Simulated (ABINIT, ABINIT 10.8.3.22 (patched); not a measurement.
# Ca2H6Os (Fm-3m): changed settings of a GW run in ABINIT

A base run on Ca2H6Os (Fm-3m), then changed inputs.

Program: ABINIT 10.8.3.22 (patched build). Level of theory: LDA and many-body steps on it, plane waves. Results are calculated unless marked as measured.

## 1. Set-up

Symmetry: Fm-3m, No. 225, cubic system. The conventional cell has a = 7.230 Å, b = 7.230 Å, c = 7.230 Å, α = 90.00°, β = 90.00°, γ = 90.00°. Nearest to Ca lie 12 H at 2.56 Å. H has 1 Os at 1.71 Å and 4 H at 2.42 Å and 4 Ca at 2.56 Å nearest. Os has 6 H at 1.71 Å nearest. Farther neighbours are not listed.

The cell and positions are those that the Materials Project relaxed with its own functionals (PBE, PBE+U or r2SCAN), kept fixed. Spin-orbit coupling is left out unless a step names it.

## 2. Screening, 2×2×2 mesh, 52 bands, screening to 87.1 eV

This step: ABINIT 10.8.3.22 (patched build); RPA screening on LDA, plane waves, norm-conserving pseudopotentials.

The RPA dielectric matrix is built and inverted for each q.

Contents of run.abi:

```
acell 3*1.0 Angstrom
rprim 
  -0.000000000000 3.614821300000 3.614821300000
  3.614821300000 -0.000000000000 3.614821300000
  3.614821300000 3.614821300000 -0.000000000000
ntypat 3
znucl 20 1 76
natom 9
typat 1 1 2 2 2 2 2 2 3
xred 
  0.250000000000 0.250000000000 0.250000000000
  0.750000000000 0.750000000000 0.750000000000
  0.762819760000 0.237180240000 0.237180240000
  0.237180240000 0.762819760000 0.762819760000
  0.237180240000 0.762819760000 0.237180240000
  0.762819760000 0.237180240000 0.762819760000
  0.237180240000 0.237180240000 0.762819760000
  0.762819760000 0.762819760000 0.237180240000
  0.000000000000 0.000000000000 0.000000000000
pp_dirpath "pseudos"
pseudos "Ca.upf, H.upf, Os.upf"
ecut 33
ngkpt 2 2 2
nshiftk 1
shiftk 0 0 0
kptopt 1
chksymbreak 0
istwfk *1
occopt 1
irdwfk 1
optdriver 3
nband 52
ecuteps 3.2
inclvkb 2
awtr 1
symchi 1
indata_prefix "in"
outdata_prefix "out"
tmpdata_prefix "tmp"
```

Started as:

```
> abinit run.abi > log
```

Log:

```text
.Version 10.8.3.22 of ABINIT. v10.8.2 released Aug 2026.

 Symmetries : space group Fm -3 m (#225); Bravais cF (face-center cubic)
[... echo of the input left out ...]
== DATASET  1 ==================================================================
-   mpi_nproc: 1, omp_nthreads: -1 (-1 if OMP is not activated)

--- !DatasetInfo
iteration_state: {dtset: 1, }
dimensions: {natom: 9, nkpt: 3, mband: 52, nsppol: 1, nspinor: 1, nspden: 1, mpw: 5817, }
cutoff_energies: {ecut:  33.0, pawecutdg:  -1.0, }
electrons: {nelect:   4.20000000E+01, charge:   0.00000000E+00, occopt:   1.00000000E+00, tsmear:   1.00000000E-02, }

 SCREENING: Calculation of the susceptibility and dielectric matrices

 Based on a program developped by R.W. Godby, V. Olevano, G. Onida, and L. Reining.
 Incorporated in ABINIT by V. Olevano, G.-M. Rignanese, and M. Torrent.
.Using double precision arithmetic ; gwpc =  8

[... cell and pseudopotentials left out ...]
--------------------------------------------------------------------------------

 ==== K-mesh for the wavefunctions ====
 Number of points in the irreducible wedge :     3
[... list of points left out ...]
 Together with 48 symmetry operations and time-reversal symmetry
 yields     8 points in the full Brillouin Zone.

 ==== Q-mesh for the screening function ====
 Number of points in the irreducible wedge :     3
[... list of points left out ...]
 Together with 48 symmetry operations and time-reversal symmetry
 yields     8 points in the full Brillouin Zone.

 setmesh: FFT mesh size selected  =    36x   36x   36
          total number of points  =        46656

 vcoul_init : cutoff-mode = AUXILIARY_FUNCTION
 q-points for optical limit:   1
     1)      0.000010    0.000020    0.000030

- screening: taking advantage of time-reversal symmetry
- Maximum band index for partially occupied states nbvw = 21
- Remaining bands to be divided among processors   nbcw = 31
- Number of bands treated by each node ~31

 Number of electrons calculated from density =   42.0000; Expected =   42.0000
 average of density, n =  0.065881
 r_s =    1.5360
 omega_plasma =   24.7592 [eV]

 calculating chi0 at frequencies [eV] :
  1    0.000000E+00    0.000000E+00
  2    0.000000E+00    2.475921E+01

--------------------------------------------------------------------------------
  q-point number  1        q = ( 0.000000, 0.000000, 0.000000) [r.l.u.]
--------------------------------------------------------------------------------
[... chi0 elements left out ...]
 For q-point:  0.000010 0.000020 0.000030
  dielectric constant =   4.8704
  dielectric constant without local fields =   5.8443

  Average fulfillment of the sum rule on Im[epsilon] for q-point    1 :     37.16  [%]
[... wings left out ...]
  q-point number  2        q = ( 0.500000, 0.000000, 0.000000) [r.l.u.]
--------------------------------------------------------------------------------
[... chi0 elements left out ...]
  Average fulfillment of the sum rule on Im[epsilon] for q-point    2 :     49.00  [%]

 [... 1 further q-points ...]
```

It took 14 s on 1 MPI rank of Arm Neoverse V2, shared host; peak memory 0.34 GiB.

Numbers from this step:

```yaml
eps_infinity_with_local_fields_on_this_mesh_along_the_program_s_q_direction: 4.870
the_same_without_local_fields: 5.844
plasma_frequency: 24.76 eV
plane_waves_in_the_screening_matrix: 169
```

Local fields lower ε∞ by 17 %. On a Γ-centred mesh this coarse the value itself is usually too large, while a short band sum pulls it down.

## 3. Base

The self-energy is evaluated for the states that the input lists, and the levels follow from it, in one-shot runs by the linearised quasiparticle equation.

This step: G0W0 on LDA, plane waves, norm-conserving pseudopotentials.

Edit run.abi of step 2 so:

```diff
@@ -30,8 +30,17 @@
 irdwfk 1
-optdriver 3
+optdriver 4
 nband 52
+gwcalctyp 0
+ecutsigx 33
+symsigma 1
+nkptgw 2
+kptgw 
+  0.5000000000 0.5000000000 0.0000000000
+  0.0000000000 0.0000000000 0.0000000000
+bdgw 
+  20 23
+  19 23
 ecuteps 3.2
-inclvkb 2
-awtr 1
-symchi 1
+irdscr 1
+ppmodel 1
 indata_prefix "in"
```

Started as:

```
> abinit run.abi > log
```

Log:

```text
.Version 10.8.3.22 of ABINIT. v10.8.2 released Aug 2026.

 Symmetries : space group Fm -3 m (#225); Bravais cF (face-center cubic)
[... echo of the input left out ...]
== DATASET  1 ==================================================================
-   mpi_nproc: 1, omp_nthreads: -1 (-1 if OMP is not activated)

--- !DatasetInfo
iteration_state: {dtset: 1, }
dimensions: {natom: 9, nkpt: 3, mband: 52, nsppol: 1, nspinor: 1, nspden: 1, mpw: 5817, }
cutoff_energies: {ecut:  33.0, pawecutdg:  -1.0, }
electrons: {nelect:   4.20000000E+01, charge:   0.00000000E+00, occopt:   1.00000000E+00, tsmear:   1.00000000E-02, }

 SIGMA: Calculation of the GW corrections

 Based on a program developped by R.W. Godby, V. Olevano, G. Onida, and L. Reining.
 Incorporated in ABINIT by V. Olevano, G.-M. Rignanese, and M. Torrent.
.Using double precision arithmetic ; gwpc =  8

[... cell and pseudopotentials left out ...]
--------------------------------------------------------------------------------

 ==== K-mesh for the wavefunctions ====
 Number of points in the irreducible wedge :     3
[... list of points left out ...]
 Together with 48 symmetry operations and time-reversal symmetry
 yields     8 points in the full Brillouin Zone.

 ==== Q-mesh for screening function ====
 Number of points in the irreducible wedge :     3
[... list of points left out ...]
 Together with 48 symmetry operations and time-reversal symmetry
 yields     8 points in the full Brillouin Zone.

 vcoul_init : cutoff-mode = AUXILIARY_FUNCTION
 q-points for optical limit:   1
     1)      0.000010    0.000020    0.000030
 setmesh: FFT mesh size selected  =    50x   50x   50
          total number of points  =       125000

 Number of electrons calculated from density =   42.0000; Expected =   42.0000
 average of density, n =  0.065881
 r_s =    1.5360
 omega_plasma =   24.7592 [eV]

 === KS Band Gaps ===
  >>>> For spin  1
   Minimum direct gap =   2.5454 [eV], located at k-point      :   0.5000  0.5000  0.0000
   Fundamental gap    =   2.5454 [eV], Top of valence bands at :   0.5000  0.5000  0.0000
                                       Bottom of conduction at :   0.5000  0.5000  0.0000
 SIGMA fundamental parameters:
 PLASMON POLE MODEL  1
 number of plane-waves for SigmaX                 5817
 number of plane-waves for SigmaC and W            169
 number of plane-waves for wavefunctions          5817
 number of bands                                    52
 number of independent spin polarizations            1
 number of spinorial components                      1
 number of k-points in IBZ                           3
 number of q-points in IBZ                           3
 number of symmetry operations                      48
 number of k-points in BZ                            8
 number of q-points in BZ                            8
 number of frequencies for dSigma/dE                 9
 frequency step for dSigma/dE [eV]                0.25
 number of omega for Sigma on real axis              0
 max omega for Sigma on real axis  [eV]           0.00
 zcut for avoiding poles [eV]                     0.10

 EPSILON^-1 parameters (SCR file):
 dimension of the eps^-1 matrix on file            169
 dimension of the eps^-1 matrix used               169
 number of plane-waves for wavefunctions          5817
 number of bands                                    52
 number of q-points in IBZ                           3
 number of frequencies                               2
 number of real frequencies                          1
 number of imag frequencies                          1

 matrix elements of self-energy operator (all in [eV])

 Perturbative Calculation

--- !SelfEnergy_ee
iteration_state: {dtset: 1, }
kpoint     : [   0.500,    0.500,    0.000, ]
spin       : 1
KS_gap     :    2.545
QP_gap     :    3.763
Delta_QP_KS:    1.218
data: !SigmaeeData |
     Band     E0 <VxcDFT>   SigX SigC(E0)      Z dSigC/dE  Sig(E)    E-E0       E
       20   4.441 -17.121 -19.622   3.548   0.796  -0.256 -16.287   0.834   5.276
       21   4.441 -17.121 -19.622   3.548   0.796  -0.256 -16.287   0.834   5.276
       22   6.987 -13.894  -8.692  -2.732   0.831  -0.203 -11.842   2.052   9.039
       23   7.917 -12.516  -6.181  -3.368   0.833  -0.200 -10.044   2.472  10.389

--- !SelfEnergy_ee
iteration_state: {dtset: 1, }
kpoint     : [   0.000,    0.000,    0.000, ]
spin       : 1
KS_gap     :    4.452
QP_gap     :    6.464
Delta_QP_KS:    2.012
data: !SigmaeeData |
     Band     E0 <VxcDFT>   SigX SigC(E0)      Z dSigC/dE  Sig(E)    E-E0       E
       19   4.279 -16.731 -19.393   3.556   0.796  -0.257 -16.019   0.711   4.990
       20   4.279 -16.731 -19.393   3.556   0.796  -0.257 -16.019   0.711   4.990
       21   4.279 -16.731 -19.393   3.556   0.796  -0.257 -16.019   0.712   4.991
       22   8.731 -14.866  -8.070  -3.484   0.822  -0.217 -12.143   2.723  11.454
       23   8.731 -14.866  -8.070  -3.484   0.822  -0.217 -12.143   2.723  11.454

== END DATASET(S) ==============================================================
================================================================================

 -outvars: echo values of variables after computation  --------
           etotal      0.0000000000E+00
            nband          52
             nkpt           3
          spgroup         225
 [... the other variables as echoed above ...]

 Calculation completed.
```

It took 5.8 s on 1 MPI rank; peak memory 0.28 GiB.

Numbers from this step:

- G0W0 gap on the points computed: 3.763 eV
- starting gap on the mesh: 2.545 eV
- k of the valence top: 0.5, 0.5, 0
- k of the conduction bottom: 0.5, 0.5, 0
- Z at the valence top: 0.796
- Z at the conduction bottom: 0.831
- least direct G0W0 gap on the computed points: 3.763 eV

The gap on the mesh goes from 2.55 eV to 3.76 eV, a correction of +1.22 eV.

## 4. No symmetry in the self-energy

Edit run.abi of step 3 so:

```diff
@@ -34,3 +34,3 @@
 ecutsigx 33
-symsigma 1
+symsigma 0
 nkptgw 2
```

Started as:

```
> abinit run.abi > log
```

Log:

```text
.Version 10.8.3.22 of ABINIT. v10.8.2 released Aug 2026.

 Symmetries : space group Fm -3 m (#225); Bravais cF (face-center cubic)
[... echo of the input left out ...]
== DATASET  1 ==================================================================
-   mpi_nproc: 1, omp_nthreads: -1 (-1 if OMP is not activated)

--- !DatasetInfo
iteration_state: {dtset: 1, }
dimensions: {natom: 9, nkpt: 3, mband: 52, nsppol: 1, nspinor: 1, nspden: 1, mpw: 5817, }
cutoff_energies: {ecut:  33.0, pawecutdg:  -1.0, }
electrons: {nelect:   4.20000000E+01, charge:   0.00000000E+00, occopt:   1.00000000E+00, tsmear:   1.00000000E-02, }

 SIGMA: Calculation of the GW corrections

 Based on a program developped by R.W. Godby, V. Olevano, G. Onida, and L. Reining.
 Incorporated in ABINIT by V. Olevano, G.-M. Rignanese, and M. Torrent.
.Using double precision arithmetic ; gwpc =  8

[... cell and pseudopotentials left out ...]
--------------------------------------------------------------------------------

 ==== K-mesh for the wavefunctions ====
 Number of points in the irreducible wedge :     3
[... list of points left out ...]
 Together with 48 symmetry operations and time-reversal symmetry
 yields     8 points in the full Brillouin Zone.

 ==== Q-mesh for screening function ====
 Number of points in the irreducible wedge :     3
[... list of points left out ...]
 Together with 48 symmetry operations and time-reversal symmetry
 yields     8 points in the full Brillouin Zone.

 vcoul_init : cutoff-mode = AUXILIARY_FUNCTION
 q-points for optical limit:   1
     1)      0.000010    0.000020    0.000030
 setmesh: FFT mesh size selected  =    50x   50x   50
          total number of points  =       125000

 Number of electrons calculated from density =   42.0000; Expected =   42.0000
[...]
number of omega for Sigma on real axis              0
 max omega for Sigma on real axis  [eV]           0.00
 zcut for avoiding poles [eV]                     0.10

 EPSILON^-1 parameters (SCR file):
 dimension of the eps^-1 matrix on file            169
 dimension of the eps^-1 matrix used               169
 number of plane-waves for wavefunctions          5817
 number of bands                                    52
 number of q-points in IBZ                           3
 number of frequencies                               2
 number of real frequencies                          1
 number of imag frequencies                          1

 matrix elements of self-energy operator (all in [eV])

 Perturbative Calculation

--- !SelfEnergy_ee
iteration_state: {dtset: 1, }
kpoint     : [   0.500,    0.500,    0.000, ]
spin       : 1
KS_gap     :    2.545
QP_gap     :    3.764
Delta_QP_KS:    1.219
data: !SigmaeeData |
     Band     E0 <VxcDFT>   SigX SigC(E0)      Z dSigC/dE  Sig(E)    E-E0       E
       20   4.441 -17.121 -19.622   3.549   0.796  -0.256 -16.286   0.835   5.276
       21   4.441 -17.121 -19.622   3.547   0.796  -0.256 -16.288   0.833   5.275
       22   6.987 -13.894  -8.692  -2.732   0.831  -0.203 -11.842   2.052   9.039
[...]
--- !SelfEnergy_ee
iteration_state: {dtset: 1, }
kpoint     : [   0.000,    0.000,    0.000, ]
spin       : 1
KS_gap     :    4.452
QP_gap     :    6.475
Delta_QP_KS:    2.023
data: !SigmaeeData |
     Band     E0 <VxcDFT>   SigX SigC(E0)      Z dSigC/dE  Sig(E)    E-E0       E
[...]
22   8.731 -14.866  -8.070  -3.471   0.822  -0.216 -12.132   2.734  11.465
       23   8.731 -14.866  -8.070  -3.496   0.822  -0.217 -12.154   2.712  11.443

== END DATASET(S) ==============================================================
================================================================================

 -outvars: echo values of variables after computation  --------
           etotal      0.0000000000E+00
            nband          52
             nkpt           3
          spgroup         225
 [... the other variables as echoed above ...]

 Calculation completed.
```

Elapsed: 10 s, on 1 MPI rank; peak memory 0.27 GiB.

Numbers from this step:

| Item | Value |
| --- | --- |
| G0W0 gap on the points computed | 3.763 eV |
| starting gap on the mesh | 2.545 eV |
| k of the valence top | 0.5, 0.5, 0 |
| k of the conduction bottom | 0.5, 0.5, 0 |
| Z at the valence top | 0.796 |
| Z at the conduction bottom | 0.831 |
| least direct G0W0 gap on the computed points | 3.763 eV |

Against G0W0 in ABINIT (2×2×2 mesh, 52 bands, screening to 87.1 eV, Godby-Needs plasmon pole), the gap moves by +0.000 eV.

## 5. Exchange cutoff

Edit run.abi of step 4 so:

```diff
@@ -33,4 +33,4 @@
 gwcalctyp 0
-ecutsigx 33
-symsigma 0
+ecutsigx 5
+symsigma 1
 nkptgw 2
```

Started as:

```
> abinit run.abi > log
```

Log:

```text
.Version 10.8.3.22 of ABINIT. v10.8.2 released Aug 2026.

 Symmetries : space group Fm -3 m (#225); Bravais cF (face-center cubic)
[... echo of the input left out ...]
== DATASET  1 ==================================================================
-   mpi_nproc: 1, omp_nthreads: -1 (-1 if OMP is not activated)

--- !DatasetInfo
iteration_state: {dtset: 1, }
dimensions: {natom: 9, nkpt: 3, mband: 52, nsppol: 1, nspinor: 1, nspden: 1, mpw: 5817, }
cutoff_energies: {ecut:  33.0, pawecutdg:  -1.0, }
electrons: {nelect:   4.20000000E+01, charge:   0.00000000E+00, occopt:   1.00000000E+00, tsmear:   1.00000000E-02, }

 SIGMA: Calculation of the GW corrections

 Based on a program developped by R.W. Godby, V. Olevano, G. Onida, and L. Reining.
 Incorporated in ABINIT by V. Olevano, G.-M. Rignanese, and M. Torrent.
.Using double precision arithmetic ; gwpc =  8

[... cell and pseudopotentials left out ...]
--------------------------------------------------------------------------------

 ==== K-mesh for the wavefunctions ====
 Number of points in the irreducible wedge :     3
[... list of points left out ...]
 Together with 48 symmetry operations and time-reversal symmetry
 yields     8 points in the full Brillouin Zone.

 ==== Q-mesh for screening function ====
 Number of points in the irreducible wedge :     3
[... list of points left out ...]
 Together with 48 symmetry operations and time-reversal symmetry
 yields     8 points in the full Brillouin Zone.

 vcoul_init : cutoff-mode = AUXILIARY_FUNCTION
 q-points for optical limit:   1
     1)      0.000010    0.000020    0.000030
 setmesh: FFT mesh size selected  =    36x   36x   36
          total number of points  =        46656

 Number of electrons calculated from density =   42.0000; Expected =   42.0000
[...]
number of omega for Sigma on real axis              0
 max omega for Sigma on real axis  [eV]           0.00
 zcut for avoiding poles [eV]                     0.10

 EPSILON^-1 parameters (SCR file):
 dimension of the eps^-1 matrix on file            169
 dimension of the eps^-1 matrix used               169
 number of plane-waves for wavefunctions          5817
 number of bands                                    52
 number of q-points in IBZ                           3
 number of frequencies                               2
 number of real frequencies                          1
 number of imag frequencies                          1

 matrix elements of self-energy operator (all in [eV])

 Perturbative Calculation

--- !SelfEnergy_ee
iteration_state: {dtset: 1, }
kpoint     : [   0.500,    0.500,    0.000, ]
spin       : 1
KS_gap     :    2.545
QP_gap     :    3.533
Delta_QP_KS:    0.988
data: !SigmaeeData |
     Band     E0 <VxcDFT>   SigX SigC(E0)      Z dSigC/dE  Sig(E)    E-E0       E
       20   4.441 -17.121 -18.210   3.548   0.796  -0.256 -15.163   1.958   6.400
       21   4.441 -17.121 -18.210   3.548   0.796  -0.256 -15.163   1.958   6.400
       22   6.987 -13.894  -7.617  -2.732   0.831  -0.203 -10.949   2.946   9.932
[...]
--- !SelfEnergy_ee
iteration_state: {dtset: 1, }
kpoint     : [   0.000,    0.000,    0.000, ]
spin       : 1
KS_gap     :    4.452
QP_gap     :    6.324
Delta_QP_KS:    1.872
data: !SigmaeeData |
     Band     E0 <VxcDFT>   SigX SigC(E0)      Z dSigC/dE  Sig(E)    E-E0       E
[...]
22   8.731 -14.866  -6.927  -3.484   0.822  -0.217 -11.204   3.662  12.393
       23   8.731 -14.866  -6.927  -3.484   0.822  -0.217 -11.204   3.662  12.393

== END DATASET(S) ==============================================================
================================================================================

 -outvars: echo values of variables after computation  --------
           etotal      0.0000000000E+00
            nband          52
             nkpt           3
          spgroup         225
 [... the other variables as echoed above ...]

 Calculation completed.
```

Elapsed: 4.9 s, on 1 MPI rank; peak memory 0.23 GiB.

This step gave:

- G0W0 gap on the points computed: 3.532 eV
- starting gap on the mesh: 2.545 eV
- k of the valence top: 0.5, 0.5, 0
- k of the conduction bottom: 0.5, 0.5, 0
- Z at the valence top: 0.796
- Z at the conduction bottom: 0.831
- least direct G0W0 gap on the computed points: 3.532 eV

(Part 1 of 2 ends here.)

[Paths, hosts, dates, memory and timing lines, banners, echoed tables and standing remarks are left out of the program output.]

[Logs are printed without paths, hosts, clocks, repeated set-up lines and the standing remarks that a program may print on its own settings, such as how far it seeks lower states.]

[Runs of the session that timed out or met a known fault of the program may be left out.]

[Hosts, paths, dates, database ids (printed as entryN), source tags and the programs' standing remarks are cut or masked in the printed files.]

[G0W0 gaps are taken among the corrected bands and points alone; a level outside them can change the order at an edge.]

[Where the unnamed code stands beside ABINIT at settings called matched, ABINIT's density can come from a denser mesh and the files from another edition; pairs whose starting gaps differed by over 0.03 eV were left out, so agreement reads better than it is.]
